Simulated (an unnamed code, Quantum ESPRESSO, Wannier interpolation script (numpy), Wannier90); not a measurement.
# SnSb: intrinsic spin Hall effect

How well does SnSb turn a charge current into a spin current?

Method: PBE, plane waves, spinors with spin–orbit coupling; Wannier interpolation on the unnamed code's states.

### 1. The structure

The structure is monoclinic, space group C2/m (No. 12). Conventional cell: a = 3.453 Å, b = 5.389 Å, c = 6.244 Å, α = 90.00°, β = 90.37°, γ = 90.00°. Sn has 2 Sb at 3.12 Å and 6 Sn at 3.20 to 3.45 Å nearest. Sb has 2 Sn at 3.12 Å and 6 Sb at 3.20 to 3.45 Å nearest. Farther neighbours are not listed.

As a file:

```cif
data_structure
_symmetry_space_group_name_H-M 'C2/m'
_symmetry_Int_Tables_number 12
_cell_length_a 3.4530
_cell_length_b 5.3895
_cell_length_c 6.2442
_cell_angle_alpha 90.000
_cell_angle_beta 90.366
_cell_angle_gamma 90.000
_cell_volume 116.20
loop_
_atom_site_label
_atom_site_type_symbol
_atom_site_symmetry_multiplicity
_atom_site_Wyckoff_symbol
_atom_site_fract_x
_atom_site_fract_y
_atom_site_fract_z
_atom_site_occupancy
Sn1 Sn 2 a 0.00000 0.00000 0.00000 1
Sb1 Sb 2 c 0.00000 0.00000 0.50000 1
```

The cell is taken from the Materials Project. The cell comes from a database of computed structures and need not be a phase that has been made.

### 2. The state with spin–orbit coupling

Without spin–orbit coupling the spin Hall conductivity of a non-magnetic crystal vanishes, so the run uses two-component states. It also sets the energy scale for the windows of the Wannier step. A path through the zone is solved too, as a test for the model.

File input.yaml:

```yaml
crystal:
  lattice:
    - [1.726518664, -2.6947401417, 0.0]
    - [1.726518664, 2.6947401417, 0.0]
    - [-0.0399287756, 0.0, 6.2440223749]
  atoms:
    - { symbol: Sn, position: [0.0, 0.0, 0.0] }
    - { symbol: Sb, position: [0.0, 0.0, 0.5] }
kpoints:
  mp_grid: { grid: [7, 7, 4] }
  band_path:
    path:
      - [0.0, 0.0, 0.0]
      - [-0.5, 0.5, 0.0]
      - [-0.5, 0.5, 0.5]
      - [0.0, 0.0, 0.5]
      - [0.0, 0.0, 0.0]
      - [-0.5, 0.0, 0.5]
    npoints: 15
scf:
  occupations: { method: fermi_dirac, width: 0.05 }
  n_extra_bands: 9
  max_iter: 120
  lower_state_search: "off"
hamiltonian:
  xc: pbe
  pseudopotentials: { kind: paw_fr, paw: { folder: soft_1 } }
magnetization:
  noncollinear: true
  spin_orbit: true
output:
  write_bands: true
  eigenvalues: true
checkpoint:
  write: ck
```

On the command line:

```
> dft run input.yaml --threads 4 --pin off --max-ram 9216MiB --backend cpu --events-out ev --progress --plain --runs-dir out
```

Numbers of over 12 decimals in the logs are rounded to 6 here.

The program printed:

```text
scf.n_extra_bands = 9 over 29 filled bands (N_el = 29.0): the run solves 38 bands
Engine: dft, x86_64-unknown-linux-gnu
Pseudopotentials: kind: paw_fr
Pseudopotential: Sn, paw, valence charge 14, recommended cutoff 420 eV (normal), soft_1/Sn.paw
Pseudopotential: Sb, paw, valence charge 15, recommended cutoff 420 eV (normal), soft_1/Sb.paw
Functional definition: PBE
  parameter kappa = 0.804
  parameter beta = 0.066725
  exchange = pbe_x(kappa = kappa, mu = beta*pi^2/3)
  correlation = pbe_c(beta = beta)
non-collinear run that drives no moment, with spin-orbit: no starting moment large enough to seed its density (crystal.atoms[].spin), no starting occupations that ask for one, no magnetisation constraint and no magnetic field, so the semilocal B_xc is pinned to zero
Crystal: 2 atoms, lattice volume = 58.101 Å³
Basis set: ecut = 420 eV, 1133 PW (Γ)
Bands: 38, of which v1, the nominal top of the filled ones, is band 29 counted from 1 (28 counted from 0)
Symmetry: 4 space group operations + 4 with time reversal
Magnetic group: BNS 12.59 (UNI 66), of the structure as read, at distance tolerance 3.9e-5 Å
k-points: 60 of 196
Projection manifold: j_resolved (fully-relativistic pseudo-atomic orbitals)
Non-local potential: Sn, projectors of the file, resolved by j, l = 0: 2, l = 1: 4, l = 2: 4, l = 3: 2
Non-local potential: Sb, projectors of the file, resolved by j, l = 0: 2, l = 1: 4, l = 2: 4, l = 3: 2
PAW form: soft (Blöchl's): semilocal exchange-correlation on the pseudo side does not see the compensation charge
PAW one-centre angular grid: Sn, 590 points (default); XC on 96 Gauss nodes
PAW one-centre angular grid: Sb, 590 points (default); XC on 96 Gauss nodes
Initial density: superposition of atomic densities (chi_scale 0.1, normalization cell, long waves kept (reshape's long-wave potential 0.02 eV rms))
Initial wavefunctions: pseudopotential atomic-orbital guess
Functional: x = pbe(κ = 0.804, μ = 0.219515), c = pbe(β = 0.066725)
SCF iter   1: F=—  HF=-12513.296702 eV  |F-HF|=—  |Δ(HF+E_count)|=         —  Δρ=1.52e-2  dr2=5.58e-1  dr2_m=0.00e0 (ungated)  ethr=3.10e-3  |M|=0.00e0 ∫|m|=0.00e0 μB  |m|>n=0.0e0 m-floor=0.0e0 τ_xc=0.0e0  β_m=0.30  ⟨swp⟩=9.5  Hψ=6150  notcnv=0  defer=2
preconditioner: auto → Kerker (q_TF=auto, 2.430 Å⁻¹)  [metal: Δε(μ)=0.088 eV  Ē_g=8.644 eV  σ=0.050 eV  W_gap=0.41  n_scr=18 (ndim 8)  ℏωp=14.6 eV  f_vac=0.000  D(μ)=1.29/eV (n_scr^D=2)]
spin=Noncollinear: Kerker preconditioning applied to the charge; magnetization (m_x, m_y, m_z) channels mix plain (no charge-response kernel on spin).
SCF iter   2: F=—  HF=-12513.257135 eV  |F-HF|=—  |Δ(HF+E_count)|=   3.96e-2  Δρ=1.19e-2  dr2=3.43e-1  dr2_m=0.00e0 (ungated)  ethr=1.92e-3  |M|=0.00e0 ∫|m|=0.00e0 μB  |m|>n=0.0e0 m-floor=0.0e0 τ_xc=0.0e0  β_m=0.61  ⟨swp⟩=1.1  Hψ=1389  notcnv=0  defer=18
SCF iter   3: F=—  HF=-12513.203891 eV  |F-HF|=—  |Δ(HF+E_count)|=   5.32e-2  Δρ=2.50e-3  dr2=2.43e-3  dr2_m=0.00e0 (ungated)  ethr=1.18e-3  |M|=0.00e0 ∫|m|=0.00e0 μB  |m|>n=0.0e0 m-floor=0.0e0 τ_xc=0.0e0  β_m=0.66  ⟨swp⟩=2.5  Hψ=1416  notcnv=0  defer=58
SCF iter   4: F=—  HF=-12513.204070 eV  |F-HF|=—  |Δ(HF+E_count)|=   1.79e-4  Δρ=1.12e-3  dr2=6.40e-4  dr2_m=0.00e0 (ungated)  ethr=8.39e-6  |M|=0.00e0 ∫|m|=0.00e0 μB  |m|>n=0.0e0 m-floor=0.0e0 τ_xc=0.0e0  β_m=0.81  ⟨swp⟩=2.0  Hψ=2125  notcnv=0  defer=136
SCF iter   5: F=—  HF=-12513.204276 eV  |F-HF|=—  |Δ(HF+E_count)|=   2.05e-4  Δρ=3.30e-4  dr2=7.95e-5  dr2_m=0.00e0 (ungated)  ethr=2.21e-6  |M|=0.00e0 ∫|m|=0.00e0 μB  |m|>n=0.0e0 m-floor=0.0e0 τ_xc=0.0e0  β_m=0.91  ⟨swp⟩=1.4  Hψ=1105  notcnv=0  defer=136
SCF iter   6: F=—  HF=-12513.204298 eV  |F-HF|=—  |Δ(HF+E_count)|=   2.25e-5  Δρ=7.81e-5  dr2=6.81e-6  dr2_m=0.00e0 (ungated)  ethr=2.74e-7  |M|=0.00e0 ∫|m|=0.00e0 μB  |m|>n=0.0e0 m-floor=0.0e0 τ_xc=0.0e0  β_m=0.95  ⟨swp⟩=2.0  Hψ=1333  notcnv=0  defer=136
SCF iter   7: F=—  HF=-12513.204299 eV  |F-HF|=—  |Δ(HF+E_count)|=   4.41e-7  Δρ=2.00e-5  dr2=3.68e-7  dr2_m=0.00e0 (ungated)  ethr=2.35e-8  |M|=0.00e0 ∫|m|=0.00e0 μB  |m|>n=0.0e0 m-floor=0.0e0 τ_xc=0.0e0  β_m=0.98  ⟨swp⟩=2.9  Hψ=1934  notcnv=0  defer=136
SCF iter   8: F=—  HF=-12513.204299 eV  |F-HF|=—  |Δ(HF+E_count)|=   3.87e-9  Δρ=8.02e-6  dr2=1.07e-7  dr2_m=0.00e0 (ungated)  ethr=3.45e-10  |M|=0.00e0 ∫|m|=0.00e0 μB  |m|>n=0.0e0 m-floor=0.0e0 τ_xc=0.0e0  β_m=0.96  ⟨swp⟩=9.2  Hψ=4058  notcnv=0
SCF iter   9: F=-12513.204299 eV  HF=-12513.204299 eV  |F-HF|=8.73e-11  |Δ(HF+E_count)|=   2.49e-8  Δρ=1.57e-6  dr2=1.80e-9  dr2_m=0.00e0 (ungated)  ethr=3.45e-10  |M|=0.00e0 ∫|m|=0.00e0 μB  |m|>n=0.0e0 m-floor=0.0e0 τ_xc=0.0e0  ⟨swp⟩=2.1  Hψ=2284  notcnv=0
SCF 1 converged in 9 iterations: F = -12513.204299 eV  dr2 = 1.80e-9
  greatest PAW one-centre occupation: 0.995 electrons in one spin orbital (limit 2), on the Sb atom at site 1 (counted from 0), in its partial waves of l = 2
NSCF: frozen V_eff on 76 k-points
SCF converged after 9 iterations
Magnetization: |M| = 0.0000 μB,  M = (+0.0000, +0.0000, +0.0000) μB
Absolute magnetization: 0.0000 μB (∫|m|)
  site 0: m = (+0.0000, +0.0000, +0.0000) μB, |m| = 0.0000 μB  (R = 1.29 Å)
  site 1: m = (+0.0000, +0.0000, +0.0000) μB, |m| = 0.0000 μB  (R = 1.29 Å)
Free energy (F): -12513.204299 eV
Harris-Foulkes:  -12513.204299 eV  (|F-HF|=8.73e-11)
Internal energy: -12513.193525 eV  (E = F + TS)
E sigma→0 (E₀):  -12513.198912 eV
Entropy (-TS):   -0.010774 eV (-5.387 meV/atom)
Fermi energy:    10.194496 eV
--- Per-component energies (eV) ---
  E_band       = -251.171116
  E_kinetic    = 328.844054
  E_local      = -2575.593728  (includes V_loc(G=0)·N_el)
  E_nonlocal   = 535.204258
  E_hartree    = 1155.161941
  E_xc         = -224.321552
  E_vxc        = -170.407818  (∫ρ·V_xc dr)
  E_paw        = -8917.379489  (= ΣΔE_a)
  E_vpaw       = -679.540638  (= ΣTr[D̂ρ^β])
  E_aug_tail   = 0.000435  (compensation charges beyond the density's cutoff)
  E_ewald      = -2815.109442
  E_smearing   = -0.010774  (= −TS)
  E_closure    = -0.000000  (closes the sum)
  Σ components = -12513.204299   (vs F -12513.204299, Δ=0.00e0)
--- Band table (eV; the first three rows and the last of 60) ---
  k-point 0: bands = [... 25 lower, 5.1100, 13.9564, 13.9564, 14.7875, 14.7875, 15.8345, 15.8345, 17.8105, ... 5 higher]
  k-point 1: bands = [... 25 lower, 6.3056, 11.8877, 11.8877, 14.7226, 14.7226, 15.9444, 15.9444, 17.4957, ... 5 higher]
  k-point 2: bands = [... 25 lower, 8.5025, 9.1851, 9.1851, 14.8397, 14.8397, 16.0962, 16.0962, 17.1860, ... 5 higher]
  k-point 59: bands = [... 25 lower, 6.3949, 7.8831, 7.8831, 11.2760, 11.2760, 11.9134, 11.9134, 12.5761, ... 5 higher]
```

Run time: 6.4 s. Hardware: 4 threads of AMD EPYC 9B14 (Zen 4), shared host; peak memory 0.63 GiB.

Numbers from this step:

```
Fermi energy : 10.19 eV
```

The run, held to time reversal, converged; its Fermi energy lies at 10.19 eV on this program's zero.

### 3. Overlaps and projections

Hall sums need up to millions of k-points, far too many to solve directly. Wannier functions carry the Hamiltonian from a coarse mesh to any point. States in the frozen window are kept exactly on the mesh, and the wide outer window gives the s and p orbitals states to project on.

Trial orbitals: Sn 5s, Sn 5p, Sb 5s and Sb 5p (16 spinor functions). The windows are counted from the Fermi energy of the run before: outer to 13.7 eV above it, frozen to 1.5 eV.

input.yaml, the sections that differ from step 2:

```yaml
kpoints:
  mp_grid: { grid: [7, 7, 4] }
checkpoint:
  read: ck
output:
  wannier:
    kmesh: [5, 5, 3]
    projections:
      - { species: Sn, l: s, shell: 5 }
      - { species: Sn, l: p, shell: 5 }
      - { species: Sb, l: s, shell: 5 }
      - { species: Sb, l: p, shell: 5 }
    seedname: w
    disentanglement: { window: [-1.81, 23.88], frozen_window: [-1.81, 11.74] }
# crystal, scf, hamiltonian, magnetization: as in step 2
```

The program printed:

```text
[...]
Crystal: 2 atoms, lattice volume = 58.101 Å³
Basis set: ecut = 420 eV, 1133 PW (Γ)
Bands: 38, of which v1, the nominal top of the filled ones, is band 29 counted from 1 (28 counted from 0)
[... 1 set-up line left out ...]
[...]
k-points: 60 of 196
Projection manifold: j_resolved (fully-relativistic pseudo-atomic orbitals)
[...]
Stability of the state it starts from, as read at its close in the noncollinear treatment: not read negative (Ritz values of 1 − χ₀K, real part plus size of imaginary part, from 1.0 to 1.0, by its mixing steps under the symmetry group of the SCF that read it)
[...]
iter 1 solved again at ethr=3.78e-7 eV; its pass at ethr=3.10e-3 eV (dr2=1.10e-4 eV) is discarded
SCF iter   1: F=—  HF=-12513.204298 eV  |F-HF|=—  |Δ(HF+E_count)|=         —  Δρ=1.71e-6  dr2=1.78e-9  dr2_m=0.00e0 (ungated)  ethr=3.78e-7  |M|=0.00e0 ∫|m|=0.00e0 μB  |m|>n=0.0e0 m-floor=0.0e0 τ_xc=0.0e0  β_m=0.30  ⟨swp⟩=3.0  Hψ=9171  notcnv=0
eigensolver tolerance schedule: the retry pair's looser diagonalisation over-reported the residual by 61489.64 of it (diagonalisation noise at an unbounded share of the residual, at the tolerance the schedule requests for it); recorded, not acted on — ethr = c·dr2/N_el stays at c = 1.0e-1
[...]
SCF iter   2: F=—  HF=-12513.204299 eV  |F-HF|=—  |Δ(HF+E_count)|=   1.04e-6  Δρ=1.51e-6  dr2=1.48e-9  dr2_m=0.00e0 (ungated)  ethr=6.14e-12  |M|=0.00e0 ∫|m|=0.00e0 μB  |m|>n=0.0e0 m-floor=0.0e0 τ_xc=0.0e0  β_m=0.34  ⟨swp⟩=7.7  Hψ=5002  notcnv=0
SCF iter   3: F=-12513.204299 eV  HF=-12513.204299 eV  |F-HF|=9.46e-11  |Δ(HF+E_count)|=  8.73e-11  Δρ=1.12e-6  dr2=9.16e-10  dr2_m=0.00e0 (ungated)  ethr=5.12e-12  |M|=0.00e0 ∫|m|=0.00e0 μB  |m|>n=0.0e0 m-floor=0.0e0 τ_xc=0.0e0  ⟨swp⟩=1.0  Hψ=2533  notcnv=0
SCF 1 converged in 3 iterations: F = -12513.204299 eV  dr2 = 9.16e-10
[...]
NSCF: frozen V_eff on 26 k-points
WARN: eigensolver did not converge in 7 slots of this pass, the one above among them; of largest residual over every band (k=3): 2 band(s) unlocked (lowest unlocked band 36, counted from 0; max residual 1.44e-3 eV among the unlocked bands, 1.44e-3 eV over every band); of lowest unlocked band (k=1): band 36
the Wannier pass solved 26 of the 75 points of its mesh, and has the states at the others by symmetry: states obtained by the crystal's operations at points that were solved too leave a residual of 1.93e-13 eV (read by the count's bands and the next), within 1.67e-5 eV
[...]
SCF converged after 3 iterations
Magnetization: |M| = 0.0000 μB,  M = (+0.0000, +0.0000, +0.0000) μB
Absolute magnetization: 0.0000 μB (∫|m|)
  site 0: m = (+0.0000, +0.0000, +0.0000) μB, |m| = 0.0000 μB  (R = 1.29 Å)
  site 1: m = (+0.0000, +0.0000, +0.0000) μB, |m| = 0.0000 μB  (R = 1.29 Å)
Free energy (F): -12513.204299 eV
[...]
Internal energy: -12513.193525 eV  (E = F + TS)
E sigma→0 (E₀):  -12513.198912 eV
Entropy (-TS):   -0.010774 eV (-5.387 meV/atom)
Fermi energy:    10.194499 eV
[...]
--- Band table (eV; the first three rows and the last of 60) ---
  k-point 0: bands = [... 25 lower, 5.1100, 13.9564, 13.9564, 14.7875, 14.7875, 15.8345, 15.8345, 17.8105, ... 5 higher]
  k-point 1: bands = [... 25 lower, 6.3056, 11.8877, 11.8877, 14.7226, 14.7226, 15.9444, 15.9444, 17.4957, ... 5 higher]
  k-point 2: bands = [... 25 lower, 8.5025, 9.1851, 9.1851, 14.8397, 14.8397, 16.0962, 16.0962, 17.1860, ... 5 higher]
  k-point 59: bands = [... 25 lower, 6.3949, 7.8831, 7.8831, 11.2761, 11.2761, 11.9134, 11.9134, 12.5761, ... 5 higher]
```

Elapsed: 14 s, on 4 threads; peak memory 0.66 GiB.

The run warns that some states missed the solver's threshold; the test on the path below shows whether that reached the model.

The run wrote the overlaps, projections and energies for the next step.

### 4. Berry-phase sums

The spin Berry curvature peaks sharply where spin–orbit coupling splits states near the Fermi energy, so the sum is repeated on finer meshes, and a temperature smooths the occupation step.

A script picks the subspace from the projections, lowers the spread by a short descent, and takes spin and orbital operators from the orthonormalised projections. Pairs of states closer than 0.02 eV are damped in the spin and orbital sums (the key broadening serves the optics alone). Meshes are rounded to multiples of the Wannier mesh, and the results are averaged over the point group, which imposes its zeros and equalities. The tops of the windows are set anew from the energies on the Wannier mesh. 

File berry.in:

```
seed = w
model = projections
fermi_energy = 10.19450
temperature = 300
threads = 4
electrons = 9
meshes = 30 30 18  65 65 39  100 100 60
reduce_mesh = true
outer_window = -1.81 23.30
frozen_window = -1.81 12.69
subspace_iterations = 15
spread_steps = 150
start = atomic
broadening = 0.2
bands_file = bands.tsv
path = 0 0 0  -0.5 0.5 0  -0.5 0.5 0.5  0 0 0.5  0 0 0  -0.5 -0 0.5
check_window = 1.5
```

On the command line:

```
> python berry.py berry.in
```

The program printed:

```text
Wannier interpolation of Berry-phase quantities

 bands 52, functions 16, k-points 75 (5 5 3), neighbours 12
 states in the outer window: 24 to 30; frozen: 6 to 14
 subspace: Omega_I = 24.7673 A^2 after 15 iterations; least singular value of the projections 3.90e-01; spread descent 14 steps; share on the trial orbitals 0.9925
 total spread 36.4569 A^2
   n      centre (A)                     spread (A^2)
   1    0.0000    0.0000    0.0000     1.6698
   2    0.0000    0.0000    0.0000     1.6698
   3    0.0000    0.0000    0.0000     2.7056
   4    0.0000    0.0000    0.0000     2.7056
   5    0.0000    0.0000    0.0000     2.6280
   6    0.0000    0.0000    0.0000     2.6280
[...]
sums are averaged over 8 operations of the point group (4 with time reversal)
 Fermi level of the model for 9 electrons at 300 K: 10.2092 eV (+15 meV from the typed one)

 bands on the path within 1.5 eV of the Fermi level: miss against the run's own, r.m.s. 120.0 meV, largest 257 meV (336 levels)
 model ready after 4 s

 anomalous Hall conductivity at the Fermi level (S/cm)
   mesh            T = 0: yz          zx          xy    |  T: yz          zx          xy       seconds   points summed
   30   30   18          0.0         0.0         0.0  |         0.0         0.0         0.0       1.5     16200
   65   65   39          0.0         0.0         0.0  |         0.0         0.0         0.0       4.0     44625
  100  100   60          0.0         0.0         0.0  |         0.0         0.0         0.0      13.6    158400
 mesh 30 30 18: spin Hall z:xy x:yz y:zx      27.6     115.0     129.5; orbital    1847.0   -1508.7    -771.1; Nernst   0.000   0.000   0.000
 mesh 65 65 39: spin Hall z:xy x:yz y:zx      43.9     113.2     138.0; orbital    1906.7   -1510.4    -719.3; Nernst   0.000   0.000   0.000
 mesh 100 100 60: spin Hall z:xy x:yz y:zx      34.0     122.8     135.9; orbital    1891.7   -1517.7    -757.7; Nernst   0.000   0.000   0.000
 largest part removed by the averaging on the shifted mesh 30 30 18 (noise of model and mesh): ahc 0, shc 10, ohc 95

 at the Fermi level, T = 300 K: states below 9.000, density of states 1.031 /eV a cell
[...]
plasma energies xx yy zz (eV):   10.504   11.053    9.072
[...]
spin Hall conductivity ((hbar/e) S/cm); rows current, columns field
   x         0.0       -2.6        0.0
             0.3        0.0      122.8
             0.0     -128.2        0.0
   y        -1.7        0.0      -84.3
             0.0        0.3        0.0
           135.9        0.0       -0.2
   z         0.0       34.0        0.0
           -23.1        0.0       -9.0
             0.0        7.3        0.0
 orbital (atom-centred) Hall conductivity ((hbar/e) S/cm); rows current, columns field
   x         0.0      -32.7        0.0
            21.1        0.0    -1517.7
             0.0      973.4        0.0
   y       -38.1        0.0      942.1
             0.0      -18.1        0.0
          -757.7        0.0       24.2
   z         0.0     1891.7        0.0
         -2105.1        0.0      -10.1
             0.0       64.7        0.0
[...]
done after 23 s
```

It took 23 s on 4 threads; peak memory 0.23 GiB.

The model misses the run's bands near the Fermi energy by more than 50 meV r.m.s. or 400 meV, so its sums are not taken as properties.

Numbers from this step:

```yaml
least_singular_value_of_the_projections: 0.3901
miss_along_the_path_near_the_fermi_energy_r_m_s: 0.1200 eV
miss_along_the_path_near_the_fermi_energy_largest: 0.2567 eV
```

### 5. Outcome

* Hall conductivities: none obtained

**Reading.** No Hall value is taken from this chain: the model missed its limits, as told above.

[Logs and program files are shortened in this print: banners, set-up blocks, solver, clock and traceback lines can be left out without a mark of their own.]

[Logs are printed without paths, hosts, clocks, repeated set-up lines and the standing remarks that a program may print on its own settings, such as how far it seeks lower states.]

[Hosts, paths, dates, database ids (printed as entryN), source tags and the programs' standing remarks are cut or masked in the printed files.]

[Where a cell is said to come from a database of computed structures, the database is the Materials Project.]

[Lattice constants of own cells that a recipe calls measured were typed without a cited source.]

[This study's Quantum ESPRESSO runs used version 7.5.]
